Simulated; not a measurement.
## AlN (F-43m): V_Al-Bi_N, q = −2

Aim: the structure, spin and electronic states of V_Al-Bi_N in AlN (F-43m) with charge −2. The model is a cell of 54 host atoms with 1 site emptied and Bi put on another atom's site.

Main program and level: unnamed code; plane-wave PAW DFT, r2SCAN; relaxation and single points of a defect supercell at fixed charge in a uniform background.

**1. The structure**

The cell holds 53 atoms: 26 Al, 26 N and 1 Bi. Its edges and angles: a = 9.269 Å, b = 9.269 Å, c = 9.269 Å, α = 60.0°, β = 60.0°, γ = 60.0°. It derives from AlN (space group F-43m). Nearest the centre at fractional (0.375, 0.542, 0.708): Bi30 at 0.95 Å, Al29 at 2.38 Å, N34 at 2.38 Å, Al46 at 2.38 Å, Al25 at 2.38 Å, N18 at 2.38 Å, N35 at 2.38 Å, N28 at 3.23 Å. The cell carries charge −2.

Coordinates:

```xyz
53
Lattice="0.0000 6.5542 6.5542 6.5542 0.0000 6.5542 6.5542 6.5542 0.0000" Properties=species:S:1:pos:R:3 pbc="T T T"
Al    0.0000    0.0000    0.0000
N     1.0924    1.0924    1.0924
Al    2.1847    2.1847    0.0000
N     3.2771    3.2771    1.0924
Al    4.3695    4.3695    0.0000
N     5.4618    5.4618    1.0924
Al    2.1847    0.0000    2.1847
N     3.2771    1.0924    3.2771
Al    4.3695    2.1847    2.1847
N     5.4618    3.2771    3.2771
Al    6.5542    4.3695    2.1847
N     7.6466    5.4618    3.2771
Al    4.3695    0.0000    4.3695
N     5.4618    1.0924    5.4618
Al    6.5542    2.1847    4.3695
N     7.6466    3.2771    5.4618
Al    8.7389    4.3695    4.3695
N     9.8313    5.4618    5.4618
Al    0.0000    2.1847    2.1847
N     1.0924    3.2771    3.2771
Al    2.1847    4.3695    2.1847
N     3.2771    5.4618    3.2771
Al    4.3695    6.5542    2.1847
N     5.4618    7.6466    3.2771
Al    2.1847    2.1847    4.3695
N     3.2771    3.2771    5.4618
Al    4.3695    4.3695    4.3695
N     5.4618    5.4618    5.4618
Al    6.5542    6.5542    4.3695
Bi    7.6466    7.6466    5.4618
Al    4.3695    2.1847    6.5542
N     5.4618    3.2771    7.6466
Al    6.5542    4.3695    6.5542
N     7.6466    5.4618    7.6466
N     9.8313    7.6466    7.6466
Al    0.0000    4.3695    4.3695
N     1.0924    5.4618    5.4618
Al    2.1847    6.5542    4.3695
N     3.2771    7.6466    5.4618
Al    4.3695    8.7389    4.3695
N     5.4618    9.8313    5.4618
Al    2.1847    4.3695    6.5542
N     3.2771    5.4618    7.6466
Al    4.3695    6.5542    6.5542
N     5.4618    7.6466    7.6466
Al    6.5542    8.7389    6.5542
N     7.6466    9.8313    7.6466
Al    4.3695    4.3695    8.7389
N     5.4618    5.4618    9.8313
Al    6.5542    6.5542    8.7389
N     7.6466    7.6466    9.8313
Al    8.7389    8.7389    8.7389
N     9.8313    9.8313    9.8313
```

Screening for the image-charge correction: ε∞ = 4.64, ε0 = 8.51, computed on the host (DFPT, PBEsol, on the r2SCAN cell), and a cell off the functional's own equilibrium shifts the ionic part.

The cell's shortest repeat is 9.3 Å.

Spin is on, and the cell's moment is fixed at 1 μB.

**2. Relaxing the atoms, r2SCAN**

Each atom starts 0.05 Å or so off its site in a random direction: a symmetric start keeps its symmetry, and would miss off-centre moves and Jahn–Teller distortions. Forces are taken at one point at (¼, ¼, ¼). The cell holds 2 electrons more than the neutral one, with a uniform background that keeps it neutral on the whole. The electron count is odd, so at least one spin is unpaired; this run locks the moment at 1 μB.

The input, qm2_M1.relax/input.yaml:

```yaml
crystal:
  lattice:
    - [0.0, 2.18472995, 2.18472995]
    - [2.18472995, 0.0, 2.18472995]
    - [2.18472995, 2.18472995, 0.0]
  atoms:
    - { symbol: Al, position: [0.0, 0.0, 0.0] }
    - { symbol: "N", position: [0.25, 0.25, 0.25] }
  supercell: [3, 3, 3]
  defects: [{ vacancy: 34 }, { substitution: { at: 29, symbol: Bi } }]
total_charge: -2
basis:
  ecutwfc: 500
  xc_grid: 2
hamiltonian:
  xc: r2scan
  pseudopotentials: { kind: paw, paw: { folder: soft_1 } }
kpoints:
  mp_grid: { grid: [1, 1, 1], shift: [0.25, 0.25, 0.25] }
magnetization:
  spin_polarized: true
  initial_magnetization: 1
  spin_locking: { lock_magnetization: hard }
scf:
  occupations: { method: fixed }
  max_iter: 80
output:
  forces: true
  charged_corrections:
    epsilon: 4.64
    static_epsilon: 8.51
    defect_position: [0.375, 0.541667, 0.708333]
relax:
  f_tol: 0.02
  max_steps: 80
  random_displacement: { amplitude: 0.05, seed: 6371 }
checkpoint:
  write: "../qm2_M1.relax.run"
  compress: false
  write_wavefunctions: true
  write_every: 100000
```

Run with:

```bash
$ dft run input.yaml --threads 4 --pin off --max-ram 7536MiB --backend cpu --events-out ev --progress --plain --runs-dir out
```

Numbers of over 12 decimals in the logs are rounded to 6 here.

The log of the run:

```text
[... repeated set-up lines and file paths are left out, and long positions are rounded to six places ...]
Warning: This run holds its total moment fixed (magnetization.spin_locking.lock_magnetization: hard) and mixes its density by anderson or broyden (scf.mixing.algorithm, typed or taken by auto). [...]
Engine: dft, aarch64-unknown-linux-gnu
Pseudopotentials: kind: paw
Pseudopotential: Al, paw, valence charge 3, recommended cutoff 500 eV (meta_gga), soft_1/Al.paw
Pseudopotential: N, paw, valence charge 5, recommended cutoff 500 eV (meta_gga), soft_1/N.paw
Pseudopotential: Bi, paw, valence charge 15, recommended cutoff 500 eV (meta_gga), soft_1/Bi.paw
Functional definition: r2SCAN
  parameter k0 = 0.174
  parameter k1 = 0.065
  parameter a1 = 4.9479
  exchange = r2scan_x(k0 = k0, k1 = k1, a1 = a1)
  correlation = r2scan_c
Crystal: 53 atoms, lattice volume = 563.102 Å³
Basis set: ecut = 500 eV, 14331 PW (Γ), exchange–correlation on 144×144×144 points (8 copies of the dense FFT grid, shifted against one another)
Bands: 166, of which v1, the nominal top of the filled ones, is band 113 counted from 1 (112 counted from 0)
Symmetry: 1 space group operations
k-points: 1
Non-local potential: Al, projectors of the file, l = 0: 2, l = 1: 2, l = 2: 1
Non-local potential: N, projectors of the file, l = 0: 2, l = 1: 2, l = 2: 1
Non-local potential: Bi, projectors of the file, l = 0: 2, l = 1: 2, l = 2: 2, l = 3: 1
PAW form: soft (Blöchl's): semilocal exchange-correlation on the pseudo side does not see the compensation charge
PAW frozen core: Al, regenerated for the run's functional (the file was generated under x = pbe(κ = 0.804, μ = 0.219515), c = pbe(β = 0.066725))
PAW frozen core: N, regenerated for the run's functional (the file was generated under x = pbe(κ = 0.804, μ = 0.219515), c = pbe(β = 0.066725))
PAW frozen core: Bi, regenerated for the run's functional (the file was generated under x = pbe(κ = 0.804, μ = 0.219515), c = pbe(β = 0.066725))
PAW one-centre angular grid: Al, 302 points (default); XC on 160 Gauss nodes
PAW one-centre angular grid: N, 302 points (default); XC on 160 Gauss nodes
PAW one-centre angular grid: Bi, 590 points (default); XC on 160 Gauss nodes
Initial density: superposition of atomic densities (chi_scale 0.1, normalization cell, long waves kept (reshape's long-wave potential 0.24 eV rms))
Starting moments: Σ|m| = 1 μB on 53 of 53 sites
Initial wavefunctions: pseudopotential atomic-orbital guess
Functional: x = r2scan, c = r2scan; τ floored in thin density (d = 2e-4 eV/Å³)
SCF iter   1: F=—  HF=-36526.322066 eV  |F-HF|=—  |Δ(HF+E_count)|=         —  Δρ=6.17e-2 (↑6.16e-2 ↓6.17e-2)  dr2=1.07e2  dr2_τ=3.35e0  dr2_m=7.50e-2  M=1.000 μB ∫|m|=1.013 μB  β_m=1.20  ethr=3.10e-3  ⟨swp⟩=5.0  Hψ=1084  notcnv=0  defer=98
preconditioner: auto → Resta (q_TF=auto, 2.341 Å⁻¹)  ε∞=3.3  [insulator: Δε(μ)=1.202 eV  Ē_g=14.980 eV  n_scr=112 (ndim 8)  ℏωp=22.9 eV  f_vac=0.000  ε∞_Penn≈3.3]
spin=Collinear: Resta preconditioning applied to the charge; magnetization (m = ρ↑ − ρ↓) channel mixes plain (no charge-response kernel on spin).
SCF iter   2: F=—  HF=-36507.444869 eV  |F-HF|=—  |Δ(HF+E_count)|=    1.89e1  Δρ=3.33e-2 (↑3.33e-2 ↓3.30e-2)  dr2=3.02e1  dr2_τ=2.39e-1  dr2_m=4.17e-3  M=1.000 μB ∫|m|=1.139 μB  β_m=1.20  ethr=3.10e-3  ⟨swp⟩=3.0  Hψ=579  notcnv=0  defer=100  κ⁻¹=1.0e0(r=1)
SCF iter   3: F=—  HF=-36504.676536 eV  |F-HF|=—  |Δ(HF+E_count)|=    2.77e0  Δρ=1.74e-2 (↑1.74e-2 ↓1.73e-2)  dr2=4.46e0  dr2_τ=4.35e-2  dr2_m=1.66e-3  M=1.000 μB ∫|m|=1.201 μB  β_m=1.20  ethr=3.10e-3  ⟨swp⟩=3.0  Hψ=516  notcnv=0  defer=100  κ⁻¹=6.5e-2(r=2)
SCF iter   4: F=—  HF=-36505.097564 eV  |F-HF|=—  |Δ(HF+E_count)|=   4.21e-1  Δρ=1.12e-2 (↑1.12e-2 ↓1.12e-2)  dr2=1.52e0  dr2_τ=2.05e-2  dr2_m=5.98e-4  M=1.000 μB ∫|m|=1.199 μB  β_m=1.20  ethr=1.98e-3  ⟨swp⟩=2.0  Hψ=296  notcnv=0  defer=102  κ⁻¹=8.4e-3(r=3)
SCF iter   5: F=—  HF=-36505.230974 eV  |F-HF|=—  |Δ(HF+E_count)|=   1.33e-1  Δρ=1.69e-3 (↑1.69e-3 ↓1.67e-3)  dr2=5.09e-2  dr2_τ=7.78e-4  dr2_m=5.70e-4  M=1.000 μB ∫|m|=1.183 μB  β_m=1.20  ethr=6.77e-4  ⟨swp⟩=3.5  Hψ=439  notcnv=0  defer=103  κ⁻¹=3.2e-4(r=4)
SCF iter   6: F=—  HF=-36505.232863 eV  |F-HF|=—  |Δ(HF+E_count)|=   1.89e-3  Δρ=8.92e-4 (↑8.92e-4 ↓8.59e-4)  dr2=1.24e-2  dr2_τ=1.55e-4  dr2_m=2.71e-4  M=1.000 μB ∫|m|=1.189 μB  β_m=1.20  ethr=2.26e-5  ⟨swp⟩=2.0  Hψ=573  notcnv=0  defer=103  κ⁻¹=1.9e-4(r=5)
SCF iter   7: F=—  HF=-36505.235283 eV  |F-HF|=—  |Δ(HF+E_count)|=   2.42e-3  Δρ=5.14e-4 (↑5.00e-4 ↓5.14e-4)  dr2=3.60e-3  dr2_τ=5.11e-5  dr2_m=2.08e-5  M=1.000 μB ∫|m|=1.188 μB  β_m=1.20  ethr=5.51e-6  ⟨swp⟩=2.0  Hψ=461  notcnv=0  defer=103  κ⁻¹=3.6e-5(r=6)
SCF iter   8: F=—  HF=-36505.235927 eV  |F-HF|=—  |Δ(HF+E_count)|=   6.44e-4  Δρ=2.09e-4 (↑2.07e-4 ↓2.09e-4)  dr2=5.80e-4  dr2_τ=1.06e-5  dr2_m=8.03e-6  M=1.000 μB ∫|m|=1.186 μB  β_m=1.20  ethr=1.60e-6  ⟨swp⟩=2.5  Hψ=435  notcnv=0  defer=103  κ⁻¹=5.8e-6(r=7)
SCF iter   9: F=—  HF=-36505.236152 eV  |F-HF|=—  |Δ(HF+E_count)|=   2.25e-4  Δρ=8.26e-5 (↑8.15e-5 ↓8.26e-5)  dr2=1.51e-4  dr2_τ=1.60e-6  dr2_m=4.73e-7  M=1.000 μB ∫|m|=1.186 μB  β_m=1.20  ethr=2.58e-7  ⟨swp⟩=2.0  Hψ=407  notcnv=0  defer=103  κ⁻¹=1.2e-6(r=8)
SCF iter  10: F=—  HF=-36505.236174 eV  |F-HF|=—  |Δ(HF+E_count)|=   2.22e-5  Δρ=3.64e-5 (↑3.06e-5 ↓3.64e-5)  dr2=1.76e-5  dr2_τ=3.08e-7  dr2_m=1.05e-6  M=1.000 μB ∫|m|=1.186 μB  β_m=1.20  ethr=6.69e-8  ⟨swp⟩=2.0  Hψ=459  notcnv=0  defer=103  κ⁻¹=7.6e-7(r=8)
SCF iter  11: F=—  HF=-36505.236177 eV  |F-HF|=—  |Δ(HF+E_count)|=   2.68e-6  Δρ=1.98e-5 (↑1.83e-5 ↓1.98e-5)  dr2=5.72e-6  dr2_τ=1.08e-7  dr2_m=5.88e-8  M=1.000 μB ∫|m|=1.186 μB  β_m=1.20  ethr=4.44e-9  ⟨swp⟩=4.0  Hψ=795  notcnv=0  κ⁻¹=1.5e-6(r=8)
SCF iter  12: F=—  HF=-36505.236177 eV  |F-HF|=—  |Δ(HF+E_count)|=   2.73e-7  Δρ=1.01e-5 (↑9.07e-6 ↓1.01e-5)  dr2=1.10e-6  dr2_τ=2.86e-8  dr2_m=5.69e-8  M=1.000 μB ∫|m|=1.186 μB  β_m=1.20  ethr=2.54e-9  ⟨swp⟩=3.5  Hψ=792  notcnv=0  κ⁻¹=6.2e-7(r=8)
SCF iter  13: F=-36505.236177 eV  HF=-36505.236177 eV  |F-HF|=5.24e-8  |Δ(HF+E_count)|=   2.34e-7  Δρ=5.79e-6 (↑5.75e-6 ↓5.79e-6)  dr2=3.95e-7  dr2_τ=9.22e-9  dr2_m=1.35e-9  M=1.000 μB ∫|m|=1.186 μB  ethr=4.87e-10  ⟨swp⟩=3.0  Hψ=651  notcnv=0
SCF 1 converged in 13 iterations: F = -36505.236177 eV  dr2 = 3.95e-7
  greatest PAW one-centre occupation: 0.987 electrons in one spin orbital (limit 2), on the Bi atom at site 29 (counted from 0), in its partial waves of l = 2
[...]
SCF iter   1: F=—  HF=-36521.212020 eV  |F-HF|=—  |Δ(HF+E_count)|=         —  Δρ=4.54e-5 (↑4.54e-5 ↓4.42e-5)  dr2=4.73e-5  dr2_τ=5.01e-5  dr2_m=9.71e-7  M=1.000 μB ∫|m|=1.259 μB  β_m=1.20  ethr=1.54e-7  ⟨swp⟩=5.0  Hψ=667  notcnv=0  defer=103
SCF iter   2: F=—  HF=-36521.211832 eV  |F-HF|=—  |Δ(HF+E_count)|=   1.87e-4  Δρ=3.12e-5 (↑3.09e-5 ↓3.12e-5)  dr2=2.40e-5  dr2_τ=8.22e-8  dr2_m=2.52e-8  M=1.000 μB ∫|m|=1.259 μB  β_m=1.20  ethr=2.10e-8  ⟨swp⟩=2.0  Hψ=573  notcnv=0  defer=96  κ⁻¹=1.0e0(r=1)
SCF iter   3: F=—  HF=-36521.211828 eV  |F-HF|=—  |Δ(HF+E_count)|=   4.20e-6  Δρ=1.68e-5 (↑1.68e-5 ↓1.65e-5)  dr2=6.60e-6  dr2_τ=3.04e-8  dr2_m=1.16e-8  M=1.000 μB ∫|m|=1.259 μB  β_m=1.20  ethr=1.07e-8  ⟨swp⟩=3.0  Hψ=405  notcnv=0  defer=96  κ⁻¹=1.0e-1(r=2)
SCF iter   4: F=—  HF=-36521.211827 eV  |F-HF|=—  |Δ(HF+E_count)|=   8.89e-7  Δρ=6.04e-6 (↑5.82e-6 ↓6.04e-6)  dr2=7.14e-7  dr2_τ=5.48e-9  dr2_m=4.64e-9  M=1.000 μB ∫|m|=1.259 μB  β_m=1.20  ethr=2.93e-9  ⟨swp⟩=2.0  Hψ=405  notcnv=0  defer=96  κ⁻¹=4.2e-3(r=3)
SCF iter   5: F=—  HF=-36521.211827 eV  |F-HF|=—  |Δ(HF+E_count)|=   3.82e-8  Δρ=2.89e-6 (↑2.89e-6 ↓2.82e-6)  dr2=1.49e-7  dr2_τ=1.01e-9  dr2_m=2.73e-9  M=1.000 μB ∫|m|=1.259 μB  β_m=1.20  ethr=3.17e-10  ⟨swp⟩=2.0  Hψ=402  notcnv=0  defer=96  κ⁻¹=1.3e-3(r=4)
SCF iter   6: F=—  HF=-36521.211827 eV  |F-HF|=—  |Δ(HF+E_count)|=   1.98e-8  Δρ=1.52e-6 (↑1.50e-6 ↓1.52e-6)  dr2=4.24e-8  dr2_τ=3.20e-10  dr2_m=4.66e-10  M=1.000 μB ∫|m|=1.259 μB  β_m=1.20  ethr=4.44e-11  ⟨swp⟩=3.0  Hψ=790  notcnv=0  κ⁻¹=3.6e-4(r=5)
SCF iter   7: F=-36521.211827 eV  HF=-36521.211827 eV  |F-HF|=9.90e-10  |Δ(HF+E_count)|=   7.45e-9  Δρ=4.63e-7 (↑4.51e-7 ↓4.63e-7)  dr2=4.03e-9  dr2_τ=4.22e-11  dr2_m=4.66e-11  M=1.000 μB ∫|m|=1.259 μB  ethr=1.88e-11  ⟨swp⟩=3.0  Hψ=790  notcnv=0
SCF 10 converged in 7 iterations: F = -36521.211827 eV  dr2 = 4.03e-9
relax step  10: F+E_penalty+E_count = -36521.21182746 eV  Δ(F+E_penalty+E_count) = -1.217e-4 eV  max|allowed force component| = 3.848e-3 eV/Å  Δτ_max = 0.0018 Å  (7 SCF iters, accepted)
NSCF: frozen V_eff on 1 k-points
the band table was solved once a step of the walk had ended and its energy, with any forces and stress, was formed, with the checks that follow a solve (1889 applications of the Hamiltonian). They found nothing against the state; [...]
iter 1 solved again at ethr=1.79e-12 eV; its pass at ethr=3.10e-3 eV (dr2=4.04e-9 eV) is discarded
SCF iter   1: F=—  HF=-36521.211827 eV  |F-HF|=—  |Δ(HF+E_count)|=         —  Δρ=4.63e-7 (↑4.51e-7 ↓4.63e-7)  dr2=4.03e-9  dr2_τ=4.21e-11  dr2_m=4.66e-11  M=1.000 μB ∫|m|=1.259 μB  β_m=1.20  ethr=1.79e-12  ⟨swp⟩=2.0  Hψ=1134  notcnv=0
SCF iter   2: F=-36521.211827 eV  HF=-36521.211827 eV  |F-HF|=8.59e-10  |Δ(HF+E_count)|=  9.02e-10  Δρ=3.29e-7 (↑3.29e-7 ↓3.27e-7)  dr2=2.03e-9  dr2_τ=1.69e-11  dr2_m=5.88e-12  M=1.000 μB ∫|m|=1.259 μB  ethr=1.79e-12  ⟨swp⟩=2.0  Hψ=565  notcnv=0
SCF 11 converged in 2 iterations: F = -36521.211827 eV  dr2 = 2.03e-9
NSCF: frozen V_eff on 1 k-points
the band table was solved once a step of the walk had ended and its energy, with any forces and stress, was formed, with the checks that follow a solve (1278 applications of the Hamiltonian). They found nothing against the state; [...]
SCF converged after 2 iterations
Stability not checked: this state was not tested for a lower state beside it, because the mixer in use, unlike msr1, does not test its closes by its own steps (another_mixer; see scf.mixing.algorithm and scf.lower_state_search)
Magnetization: 1.0000 μB (113.0000 up, 112.0000 down)
Absolute magnetization: 1.2568 μB (∫|ρ↑−ρ↓|, with the PAW one-centre terms)
Spin contamination: 0.0101 ħ² per cell (⟨S²⟩ above its minimum at these occupations)
Per-site moments (μB) at R_I (Å): [(-4.1594766961628926e-5, 0.777839), (-0.000147896, 0.781894), (-3.6127363178724265e-5, 0.777584), [... 50 left out ...]
Free energy (F): -36521.211827 eV
Harris-Foulkes:  -36521.211827 eV  (|F-HF|=8.59e-10)
Internal energy: -36521.211827 eV  (E = F + TS)
E sigma→0 (E₀):  -36521.211827 eV
Fermi energy:    10.117746 (↑ 10.098222, ↓ 10.117746) eV
--- Per-component energies (eV) ---
  E_band       = 282.769712
  E_kinetic    = 4418.781394
  E_local      = -6848.617297  (includes V_loc(G=0)·N_el)
  E_nonlocal   = 1552.159544
  E_hartree    = 2590.702531
  E_xc         = -2668.834012
  E_vxc        = -3240.252715  (∫ρ·V_xc dr)
  E_paw        = -26427.152364  (= ΣΔE_a)
  E_vpaw       = -954.887835  (= ΣTr[D̂ρ^β])
  E_aug_tail   = 0.000021  (compensation charges beyond the density's cutoff)
  E_vtau       = 174.181556  (kinetic-family band-sum trace: ∫τ·v_τ [+ j·A + Jᵃ·Aᵃ] dr)
  E_ewald      = -9136.795512
  E_core_change = -1.456134  (= ΣΔE_core)
  E_smearing   = -0.000000  (= −TS)
  E_closure    = -0.000000  (closes the sum)
  E_deformation_potential = -34.949407  (in the stress; not in F)
  Σ components = -36521.211827   (vs F -36521.211827, Δ=0.00e0)
--- Forces (eV/Å), atoms counted from 1 ---
  atom   1  Al    -0.00003346     0.00059511     0.00099536
  atom   2  N     -0.00040830     0.00068733     0.00067945
  [... 10 atoms left out ...]
  atom  13  Al     0.00080249    -0.00215656     0.00249586
  [... 4 atoms left out ...]
  atom  18  N     -0.00033229    -0.00087118    -0.00211123
  [... 6 atoms left out ...]
  atom  25  Al     0.00139360    -0.00012712    -0.00104166
  [... 3 atoms left out ...]
  atom  29  Al    -0.00242808    -0.00145318    -0.00103648
  atom  30  Bi     0.00290368    -0.00202463     0.00391872
  atom  31  Al     0.00263900    -0.00010296     0.00319533
  [... 2 atoms left out ...]
  atom  34  N     -0.00022328     0.00135069    -0.00270892
  atom  35  N     -0.00383751    -0.00074537    -0.00303499
  [... 10 atoms left out ...]
  atom  46  Al    -0.00120237    -0.00040293     0.00117679
  [... 5 atoms left out ...]
  atom  52  Al     0.00338447     0.00067218     0.00227988
  [... 1 atom left out ...]
  max |Σ_I F_I| component: 4.63e-3 eV/Å
--- Charged-cell corrections in eV (Makov–Payne, q = -2.000 e, ε = 8.510) ---
  F (periodic)     = -36521.211827  (uncorrected; the corrections below are reported, never added to it)
  E_corr1          = +1.183667  (monopole, q²α_M/2εL)
  F Makov-Payne    = -36520.028161  (F + E_corr1; no measured alignment; for a localised charge, not one spread in a band: unchecked)
  no potential alignment in this run, which stands beside a crystal: run the host's input off dft write-host-input, and read the two finished runs by dft place-levels (neither reads a slab, a wire or a sheet, whose cell leaves a vacuum)
--- Band table (eV) ---
  k-point 0 ↑: bands = ["-12.9172", "-12.8972", "-12.8837", "-12.7482", [... 158 left out ...] "18.5987", "18.5995", "18.8344", "18.9373"]
  k-point 0 ↓: bands = ["-12.8298", "-12.8228", "-12.7763", "-12.6818", [... 158 left out ...] "18.6207", "18.6250", "18.8867", "18.9441"]
--- Relaxed structure (10 steps of the walk, 10 accepted, 0 SCFs on fresh bases) ---
  F+E_penalty+E_count = -36521.21182746 eV   max|allowed force component| = 3.848e-3 eV/Å
  atoms:
    - { symbol: Al, position: [0.003089, -0.006885, 0.001367] }
    - { symbol: N, position: [0.084760, 0.078382, 0.085598] }
    [... 10 atoms left out ...]
    - { symbol: Al, position: [0.000874, 0.663190, -0.000137] }
    [... 4 atoms left out ...]
    - { symbol: N, position: [0.046888, 0.761332, 0.762384] }
    [... 6 atoms left out ...]
    - { symbol: Al, position: [0.323851, 0.333846, 0.019402] }
    [... 3 atoms left out ...]
    - { symbol: Al, position: [0.325899, 0.333528, 0.659066] }
    - { symbol: Bi, position: [0.374026, 0.554490, 0.707170] }
    - { symbol: Al, position: [0.336640, 0.664028, -0.000748] }
    [... 2 atoms left out ...]
    - { symbol: N, position: [0.429294, 0.761409, 0.379865] }
    - { symbol: N, position: [0.430272, 0.764791, 0.763418] }
    [... 10 atoms left out ...]
    - { symbol: Al, position: [0.686271, 0.333825, 0.657012] }
    [... 5 atoms left out ...]
    - { symbol: Al, position: [0.666111, 0.664045, 0.669763] }
    [... 1 atom left out ...]
```

It took 3.2 min on 4 threads of Arm Neoverse V1, shared host; peak memory 1.9 GiB; 13 min of CPU time.

Relaxation path:

```
step  energy less that of the first step (eV)  largest force component (eV/Å)
   1                                   0.0000                         14.1185
   2                                 -10.4062                          6.1318
   3                                 -13.8085                          3.2137
   4                                 -15.2478                          1.4081
   5                                 -15.7675                          0.3509
   6                                 -15.9301                          0.7618
   7                                 -15.9597                          0.2790
   8                                 -15.9747                          0.0687
   9                                 -15.9755                          0.0201
  10                                 -15.9757                          0.0038
```

The atoms that moved most (Å, from the sites as typed, ahead of the random displacement, the mean shift of all atoms taken out):

```
atom      dx      dy      dz  length
Bi30   0.621  -0.567   0.621   1.045
 N35   0.183   0.170   0.183   0.309
 N34  -0.168  -0.166   0.154   0.282
 N18   0.154  -0.165  -0.168   0.281
Al25   0.129   0.058  -0.062   0.154
Al46  -0.062   0.058   0.128   0.154
Al29  -0.050  -0.106  -0.051   0.128
 N26   0.027   0.092  -0.011   0.097
```

The largest force component ends at 0.0038 eV/Å, within the tolerance of 0.02 eV/Å. The energy fell by 15.98 eV, counted from the randomly displaced start.

Neighbours of the ideal centre at the end:

```
atom  distance (Å)
Bi30         0.110
Al29         2.471
Al25         2.498
Al46         2.500
 N18         2.636
 N34         2.639
 N35         2.679
Al13         3.219
Al50         3.221
Al31         3.222
Al52         3.223
Al17         3.224
Al33         3.225
```

[end of part 1 of 2]

[Logs are printed without paths, hosts, clocks, repeated set-up lines and the standing remarks that a program may print on its own settings, such as how far it seeks lower states.]

[Hosts, paths, dates, database ids (printed as entryN), source tags and the programs' standing remarks are cut or masked in the printed files.]

[A defect's name tells the site on which it was built; relaxed atoms can leave that site.]

[For some hosts the program warned that the k-mesh of the response run may be too coarse for force constants and the static dielectric constant; such warnings are not shown here.]
